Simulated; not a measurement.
# Charge state 0 of S_i (8-fold void) in MgS (Fm-3m), part 2 of 2

One charge state (0) of a self-interstitial in MgS (Fm-3m), run in a cell of 54 host atoms with 1 S put in.

Plane-wave PAW DFT, PBEsol; relaxation and single points of a defect supercell.

So far. Step 2 (Relaxation, PBEsol): Among the atoms that came to bonding distance: S24–S55 2.00 Å (from 2.24).

## 3. Single point

Level of this step: plane-wave PAW DFT, PBEsol; single point of a neutral defect supercell on the structure relaxed with PBEsol.

The relaxed structure is kept and the sampling changed to a 2×2×2 shifted mesh. This run also reports how far each state near the gap is spread.

The sampling is now a 2×2×2 shifted mesh.

Input file q0.point/input.yaml:

```yaml
crystal:
  checkpoint: "../q0.relax_smeared.run"
  host: checkpoint
basis:
  ecutwfc: 420
  xc_grid: 2
hamiltonian:
  xc: pbesol
kpoints:
  mp_grid: { grid: [2, 2, 2], shift: [0.5, 0.5, 0.5] }
scf:
  occupations: { method: fermi_dirac, width: 0.01 }
  max_iter: 60
output:
  forces: true
  eigenvalues: true
  charged_corrections:
    epsilon: 5.53
    static_epsilon: 14.81
    defect_position: [0.25, 0.25, 0.916667]
  eigenstates: { localisation: true }
  populations: true
  band_densities: [{ bands: [v1, v1] }, { bands: [c1, c1] }]
  write_density: true
  write_potential: true
  volumetric_format: npy
checkpoint:
  read: "../q0.relax_smeared.run"
  write: "../q0.point.run"
  compress: false
  write_wavefunctions: false
  write_every: 100000
```

Launch:

```
$ dft run input.yaml --threads 4 --pin off --max-ram 7536MiB --backend cpu --events-out ev --progress --plain --runs-dir out
```

Numbers of over 12 decimals in the logs are rounded to 6 here.

Output:

```text
[...]
crystal.checkpoint: the structure is that of <dir>, a `relax` run, at its step 17: its result, under pbesol at a charge of 0 e; 55 atoms read, 0 with a starting moment; crystal.structure_sha256 for this input is
[...]
Crystal: 55 atoms, lattice volume = 939.229 Å³
Basis set: ecut = 420 eV, 18197 PW (Γ), exchange–correlation on 150×150×150 points (8 copies of the dense FFT grid, shifted against one another)
Bands: 274, of which v1, the nominal top of the filled ones, is band 219 counted from 1 (218 counted from 0)
Symmetry: 1 space group operations
[...]
k-points: 4 of 8 (time reversal used)
[...]
SCF iter   6: F=-76480.100808 eV  HF=-76480.100808 eV  |F-HF|=6.23e-9  |Δ(HF+E_count)|=   5.75e-7  Δρ=2.98e-6  dr2=7.14e-8  ethr=2.28e-11  ⟨swp⟩=19.0  Hψ=10654  notcnv=0
SCF 1 converged in 6 iterations: F = -76480.100808 eV  dr2 = 7.14e-8
[...]
SCF converged after 6 iterations
Free energy (F): -76480.100808 eV
[...]
Internal energy: -76480.100808 eV  (E = F + TS)
E sigma→0 (E₀):  -76480.100808 eV
Fermi energy:    8.668939 eV
[...]
--- Forces (eV/Å), atoms counted from 1 ---
  atom   1  Mg     0.00016035     0.01627042    -0.01766751
  atom   2  S     -0.00772691     0.06426447     0.01104890
  [... 3 atoms left out ...]
  atom   6  S      0.02739105     0.05688706     0.04919089
  atom   7  Mg     0.00724574    -0.00051652     0.00169660
  [... 4 atoms left out ...]
  atom  12  S     -0.00883146     0.01790505     0.07080739
  [... 6 atoms left out ...]
  atom  19  Mg     0.01505969    -0.00091331     0.01675150
  [... 4 atoms left out ...]
  atom  24  S      0.27269930    -0.01800447    -0.02569446
  atom  25  Mg    -0.00129472    -0.01860743    -0.02048992
  [... 2 atoms left out ...]
  atom  28  S     -0.00032264    -0.03452821     0.03000535
  atom  29  Mg     0.01499489     0.01149627    -0.00276933
  [... 25 atoms left out ...]
  atom  55  S     -0.27609431     0.01905805     0.02399218
  max |Σ_I F_I| component: 1.92e-6 eV/Å
--- Band table (eV) ---
[...]
[... further k-points left out ...]
--- Löwdin populations: 55 sites ---
  site symbol       q [e]
     0     Mg      8.5620
     1      S      7.2748
  [... 3 atoms left out ...]
     5      S      7.2819
     6     Mg      8.5631
  [... 4 atoms left out ...]
    11      S      7.2753
  [... 6 atoms left out ...]
    18     Mg      8.5594
  [... 4 atoms left out ...]
    23      S      6.6004
    24     Mg      8.5599
  [... 2 atoms left out ...]
    27      S      7.2780
    28     Mg      8.5593
  [... 25 atoms left out ...]
    54      S      6.6003
  spilling = 0.009917 (of n_electrons = 438.000000)
--- Band densities, each state counted as filled ---
  window                                       electrons  max residual (eV)  cut levels
  bands: [v1, v1]                               2.000000             1.8e-9           0
  bands: [c1, c1]                               2.000000             4.1e-4           0
```

Run time: 88 s. Hardware: 4 threads of Arm Neoverse V1, shared host; peak memory 4.4 GiB.

Under PBEsol at a 2×2×2 shifted mesh the largest force component on this structure is 0.28 eV/Å, so it isn't at rest in these settings.

From eigenstates.tsv, first k-point; energies on the run's zero. The participation number counts the atoms that a state is spread over, of 55; bands count from 0.

| spin | band | energy (eV) | occupation | participation | largest share on | share |
| --- | --- | --- | --- | --- | --- | --- |
| both | 213 | 6.332 | 2.00 | 32.7 | S18 | 0.04 |
| both | 214 | 6.357 | 2.00 | 28.4 | S12 | 0.06 |
| both | 215 | 6.590 | 2.00 | 30.8 | S2 | 0.05 |
| both | 216 | 6.633 | 2.00 | 17.5 | S54 | 0.09 |
| both | 217 | 6.682 | 2.00 | 14.0 | S55 | 0.16 |
| both | 218 | 6.942 | 2.00 | 6.8 | S6 | 0.21 |
| both | 219 | 10.194 | 0.00 | 33.3 | S24 | 0.07 |
| both | 220 | 10.300 | 0.00 | 43.6 | Mg33 | 0.05 |
| both | 221 | 10.311 | 0.00 | 34.7 | Mg39 | 0.05 |
| both | 222 | 10.380 | 0.00 | 34.8 | S55 | 0.08 |
| both | 223 | 10.649 | 0.00 | 42.2 | Mg15 | 0.05 |

Under PBEsol at the first k-point of a 2×2×2 shifted mesh, the highest filled state is spread over 7 of 55 atoms, and the lowest empty one, 3.25 eV above it, is spread over 33 of 55 atoms.

Valence electrons by atom (Löwdin), nearest atoms first, with the excess over far atoms of the same element, which can also hold differences between inequivalent host sites (the log counts sites from 0):

| atom | distance from the centre (Å) | electrons | excess |
| --- | --- | --- | --- |
| S55 | 1.20 | 6.600 | -0.681 |
| Mg7 | 2.32 | 8.563 | 0.001 |
| S12 | 2.33 | 7.275 | -0.006 |
| S2 | 2.34 | 7.275 | -0.006 |
| Mg29 | 2.34 | 8.559 | -0.002 |
| Mg19 | 2.35 | 8.559 | -0.002 |
| S6 | 2.36 | 7.282 | 0.001 |
| Mg25 | 2.41 | 8.560 | -0.002 |

Smooth density of the highest filled band in the ac plane at fractional y = 0.250, through the centre, with atoms of S within 0.45 Å of it.

Ten even steps from '_' (0.00 Å⁻³) to '@' (0.12 Å⁻³), each cell a mean:
```
__________________..::::..____________________________________
__________________..--++==..__________________________________
__________________..::++**--__________________________________
__________..______::++%%##==..________________________________
____..____....____..==@@@@++..____......______..______..______
____________________..--++--..____::--::..____________________
______________________......______::--==::..__________________
____________________________________..::::..__________________
______________________________________________________________
______________________________________________________________
______________________________________________..______________
______________________________________________....____________
______________________________________________________________
____________________________________________________....______
____________________________________________________......____
______________________________________________________________
______________________________________________________________
__....________________________________________________________
__......______________________________________________________
____..________________________________________________________
__________..__________________________________________________
________..::..________________________________________________
__________....________________________________________________
______________________________________________________________
```
Columns run along a (11.0 Å), rows up along c (11.0 Å). Atoms in or near the plane, at fractional coordinates: S at (0.38, 0.88).

Smooth density of the lowest empty band in the ac plane at fractional y = 0.250, through the centre, with atoms of S within 0.45 Å of it.

Values in units of 1e-2 Å⁻³, 13 rows by 16 columns, each cell a mean:
```
0.4 0.4 0.3 0.6 1.1 0.5 0.2 0.1 0.0 0.1 0.3 0.5 0.4 0.1 0.1 0.3
0.1 0.2 0.1 0.3 1.1 1.3 0.8 0.4 0.0 0.0 0.1 0.2 0.2 0.1 0.1 0.1
0.1 0.1 0.1 0.2 0.1 0.2 0.7 0.4 0.1 0.1 0.1 0.1 0.2 0.1 0.1 0.1
0.2 0.2 0.2 0.3 0.3 0.2 0.2 0.1 0.1 0.3 0.1 0.1 0.3 0.2 0.2 0.2
0.3 0.3 0.1 0.1 0.2 0.3 0.3 0.2 0.1 0.2 0.2 0.2 0.2 0.1 0.1 0.2
0.2 0.3 0.2 0.0 0.1 0.2 0.3 0.2 0.1 0.1 0.2 0.3 0.3 0.2 0.0 0.0
0.2 0.2 0.1 0.2 0.2 0.2 0.2 0.1 0.2 0.2 0.2 0.2 0.2 0.2 0.1 0.1
0.3 0.4 0.2 0.3 0.5 0.4 0.3 0.2 0.2 0.5 0.4 0.4 0.3 0.2 0.3 0.2
0.2 0.2 0.2 0.1 0.3 0.4 0.3 0.2 0.1 0.2 0.4 0.3 0.3 0.2 0.2 0.2
0.2 0.2 0.1 0.0 0.1 0.2 0.3 0.2 0.0 0.0 0.2 0.3 0.3 0.1 0.1 0.1
0.1 0.1 0.2 0.1 0.1 0.1 0.2 0.1 0.1 0.1 0.1 0.2 0.2 0.1 0.1 0.1
0.3 0.2 0.1 0.2 0.2 0.2 0.3 0.2 0.3 0.5 0.4 0.4 0.2 0.2 0.3 0.4
0.4 0.3 0.2 0.3 0.2 0.1 0.2 0.2 0.1 0.4 0.5 0.4 0.3 0.1 0.3 0.4
```
Columns run along a (11.0 Å), rows up along c (11.0 Å). Atoms in or near the plane, at fractional coordinates: S at (0.38, 0.88).

Electrostatic potential energy in the ac plane at fractional y = 0.250, through the centre, with atoms of S within 0.45 Å of it. With pseudopotentials it is smooth inside the atoms' cores, unlike the true potential.

Ten even steps from '_' (-12 eV) to '@' (11 eV), each cell a mean:
```
**++**##%%@@@@@@%%##**####%%@@@@@@@@@@@@##**++++##%%@@@@@@@@%%
%%%%##%%%%@@@@@@##::....==%%@@@@@@@@@@@@@@%%####%%%%@@@@@@@@@@
@@%%##**%%@@@@@@##..______--%%@@@@@@@@@@@@@@%%##**##@@@@@@@@@@
@@##==..--##@@@@%%++________++%%@@@@@@@@@@@@%%**::::**%%@@@@@@
%%%%++..__--##%%%%%%++::____==##%%%%%%%%%%@@%%**::__..**%%%%%%
**####++--==**%%%%######****##%%%%############%%**==--**####**
::==**##%%##%%%%##**++**##%%@@@@@@%%####**++++##%%%%##%%%%**==
--::==##%%@@@@@@%%**++==**##@@@@@@@@@@%%##++==++##%%@@@@@@%%**
**++++##%%@@@@@@@@%%##****##%%@@@@@@@@@@%%##****##%%@@@@@@@@%%
%%%%####%%@@@@@@@@@@%%%%##%%%%@@@@@@@@@@@@@@%%##%%%%@@@@@@@@@@
@@%%##**##%%@@@@@@@@@@%%##**##%%@@@@@@@@@@@@%%%%##%%@@@@@@@@@@
@@%%**::::++%%@@@@@@@@%%**::..==##@@@@@@@@@@%%**====##%%@@@@@@
%%%%**::__..++%%%%%%%%%%##==____==##%%%%%%%%%%**::__--##%%%%%%
**####**----++####**++**####++--++####**++**####**----**####**
::==**##%%##%%%%##++--::++##%%%%%%%%##**--::==**%%%%####%%##==
--::==##%%@@@@@@%%**==..--**%%@@@@@@%%##++::::++##%%@@@@@@%%**
**++++##%%@@@@@@@@%%##++++**##@@@@@@@@@@##**++**##%%@@@@@@@@%%
%%######%%@@@@@@@@@@@@%%####%%@@@@@@@@@@@@%%####%%%%@@@@@@@@@@
@@##**++##%%@@@@@@@@@@%%##**##%%@@@@@@@@@@@@%%****%%@@@@@@@@@@
@@##--__::**%%@@@@@@@@%%**--::++%%@@@@@@@@@@##==::--##@@@@@@@@
%%%%++..__::##%%%%##%%%%##--__..++%%%%%%%%%%%%++..__==##%%%%%%
**####**====##%%##******####==--==####******####++====######**
::==**%%%%%%%%%%%%**++++**##%%####%%##**--::==**%%%%%%%%%%**==
----++##%%@@@@@@%%##******##%%@@@@@@%%##++::::++##%%@@@@@@%%**
```
Columns run along a (11.0 Å; values clipped at the 3rd and 97th percentile), rows up along c (11.0 Å). Atoms in or near the plane, at fractional coordinates: S at (0.38, 0.88).

## 4. One more run at this charge

The first relaxation is repeated from another random start, with a change in its input.

Input file q0.try0/input.yaml:

```yaml
crystal:
  lattice:
    - [0.0, 2.59095128, 2.59095128]
    - [2.59095128, 0.0, 2.59095128]
    - [2.59095128, 2.59095128, 0.0]
  atoms:
    - { symbol: Mg, position: [0.0, 0.0, 0.0] }
    - { symbol: S, position: [0.5, 0.5, 0.5] }
  supercell: [3, 3, 3]
  defects: [{ interstitial: { symbol: S, position: [0.25, 0.25, 0.916667] } }]
basis:
  ecutwfc: 420
  xc_grid: 2
hamiltonian:
  xc: pbesol
kpoints:
  mp_grid: { grid: [1, 1, 1], shift: [0.25, 0.25, 0.25] }
scf:
  occupations: { method: fermi_dirac, width: 0.2 }
  max_iter: 60
output:
  forces: true
  charged_corrections:
    epsilon: 5.53
    static_epsilon: 14.81
    defect_position: [0.25, 0.25, 0.916667]
relax:
  f_tol: 0.02
  max_steps: 40
  random_displacement: { amplitude: 0.05, seed: 9058 }
```

Output:

```text
[...]
band count auto-derived: 285 (N_el = 438.0; filled up to band 219; 274 by the electrons, moments and atoms)
[...]
Crystal: 55 atoms, lattice volume = 939.229 Å³
Basis set: ecut = 420 eV, 18197 PW (Γ), exchange–correlation on 150×150×150 points (8 copies of the dense FFT grid, shifted against one another)
Bands: 285, of which v1, the nominal top of the filled ones, is band 219 counted from 1 (218 counted from 0)
Symmetry: 1 space group operations
k-points: 1
[...]
SCF iter   1: F=—  HF=-76471.733986 eV  |F-HF|=—  |Δ(HF+E_count)|=         —  Δρ=5.35e-3  dr2=1.18e0  ethr=1.77e-3  ⟨swp⟩=11.0  Hψ=1442  notcnv=0  defer=8
[...]
SCF iter   6: F=-76471.457846 eV  HF=-76471.457847 eV  |F-HF|=4.55e-7  |Δ(HF+E_count)|=   4.21e-6  Δρ=1.83e-5  dr2=3.43e-6  ethr=2.28e-9  ⟨swp⟩=4.0  Hψ=893  notcnv=0
SCF 1 converged in 6 iterations: F = -76471.457846 eV  dr2 = 3.43e-6
[...]
relax step   1: F+E_penalty+E_count = -76471.45784645 eV  Δ(F+E_penalty+E_count) = +0.000e0 eV  max|allowed force component| = 2.104e0 eV/Å  Δτ_max = 0.0000 Å  (6 SCF iters, dr2 threshold 1.00e-5 eV, accepted)
[...]
relax step   2: F+E_penalty+E_count = -76473.87609816 eV  Δ(F+E_penalty+E_count) = -2.418e0 eV  max|allowed force component| = 1.332e0 eV/Å  Δτ_max = 0.1754 Å  (7 SCF iters, dr2 threshold 1.00e-4 eV, accepted)
[...]
atom   2  S      0.00126428     0.00446212    -0.00519265
  [... 3 atoms left out ...]
  atom   6  S     -0.00333742     0.00383495     0.00046489
  atom   7  Mg    -0.00033863     0.00077863     0.00205043
  [... 1 atom left out ...]
  atom   9  Mg    -0.00093209    -0.00066175     0.00071667
  [... 2 atoms left out ...]
  atom  12  S     -0.00070710     0.01695061     0.00108236
  [... 6 atoms left out ...]
  atom  19  Mg    -0.00297981     0.00308027     0.00277263
  [... 4 atoms left out ...]
  atom  24  S     -0.01244513     0.01314006     0.00561346
  atom  25  Mg     0.00266914     0.00031977    -0.00227488
  [... 3 atoms left out ...]
  atom  29  Mg    -0.00192681    -0.00100054    -0.00083140
  [... 25 atoms left out ...]
  atom  55  S      0.00252304    -0.01521018    -0.00089229
  max |Σ_I F_I| component: 7.62e-6 eV/Å
--- Band table (eV) ---
[...]
--- Relaxed structure (11 steps of the walk, 11 accepted, 0 SCFs on fresh bases) ---
  F+E_penalty+E_count = -76477.55614703 eV   max|allowed force component| = 1.695e-2 eV/Å
  atoms:
    - { symbol: Mg, position: [0.002575, -0.003727, 9.67471842245641e-5] }
    - { symbol: S, position: [0.171378, 0.149849, 0.176020] }
    [... 3 atoms left out ...]
    - { symbol: S, position: [0.168643, 0.151675, 0.835081] }
    - { symbol: Mg, position: [-0.010159, 0.314318, 0.014089] }
    [... 1 atom left out ...]
    - { symbol: Mg, position: [0.004135, 0.326419, 0.332364] }
    [... 2 atoms left out ...]
    - { symbol: S, position: [0.127729, 0.607629, 0.793831] }
    [... 6 atoms left out ...]
    - { symbol: Mg, position: [0.335655, -0.007407, 0.002187] }
    [... 4 atoms left out ...]
    - { symbol: S, position: [0.509611, 0.149837, 0.837695] }
    - { symbol: Mg, position: [0.351958, 0.315088, 0.017980] }
    [... 3 atoms left out ...]
    - { symbol: Mg, position: [0.347839, 0.314377, 0.656192] }
    [... 25 atoms left out ...]
    - { symbol: S, position: [0.208759, 0.384906, 0.875105] }
[key lines of the parts left out:]
SCF converged after 6 iterations
Free energy (F): -76477.556147 eV
Fermi energy:    8.545239 eV
```

The job ended after 2 min (4 threads; peak memory 1.6 GiB; 7.8 min of CPU time).

What was changed: wide smearing. The energy moves by 0.6 meV alone, so this change doesn't matter here.

From the caveats of place-levels on the PBEsol run of this state at a 2×2×2 shifted mesh, each cut to its opening words:

- charge 0: its alignment with the host at atomic sites is doubtful: the mean over the far sites moves by +0.1252 eV from their farther parts to their nearer, more than [...]
- charge 0: its displacements don't fall off away from the defect: farther atoms stand 0.048 Å off the host's places

## 5. What came out

| Quantity | Value |
| --- | --- |
| charge | 0 |
| total moment | none, the run has no spin polarisation |
| energy gained in the first finished relaxation of this state as set up | 7.72 eV, from the start as set up |
| largest displacement from the places given at the start | 1.20 Å |
| neighbours of S55 | S 2.00, Mg 2.37, Mg 2.39, Mg 2.39, S 2.99, S 3.00 Å |
| highest filled state at the first k-point | spread over 7 of 55 atoms |
| lowest empty state at the first k-point | 3.25 eV above it, spread over 33 of 55 atoms |

In words: At charge 0 the cell relaxes by 7.72 eV from its start (a figure that depends in part on that start) in its first finished relaxation; after the last one (PBEsol) atoms stand up to 1.20 Å from the places given at the start; at the first k-point the highest filled state is spread over 7 of 55 atoms and the lowest empty one lies 3.25 eV above it. place-levels (PBEsol) holds charge 0 at 0 μB (lowest) and 2 μB (2.44 eV over the lowest), and puts (+1/0) at 0.28 eV and (0/−1) at 3.14 eV (with band filling) above the valence top, with a gap of 2.73 eV. The energy fell by 7.722 eV from the randomly displaced start; against the sites as typed, S55 ends farthest off, by 1.20 Å, once the mean shift is taken out. S55 ends 1.20 Å from where it was put, so the defect's name tells the start alone. Fixed occupations did not converge here, and a width of 0.01 eV did. Limits: PBEsol makes the gap too small and tends to spread out bound carriers; force components of up to 0.28 eV/Å remain in a run at the final settings.

[Logs are printed without paths, hosts, clocks, repeated set-up lines and the standing remarks that a program may print on its own settings, such as how far it seeks lower states.]

[Hosts, paths, dates, database ids (printed as entryN), source tags and the programs' standing remarks are cut or masked in the printed files.]

[A defect's name tells the site on which it was built; relaxed atoms can leave that site.]

[For some hosts the program warned that the k-mesh of the response run may be too coarse for force constants and the static dielectric constant; such warnings are not shown here.]
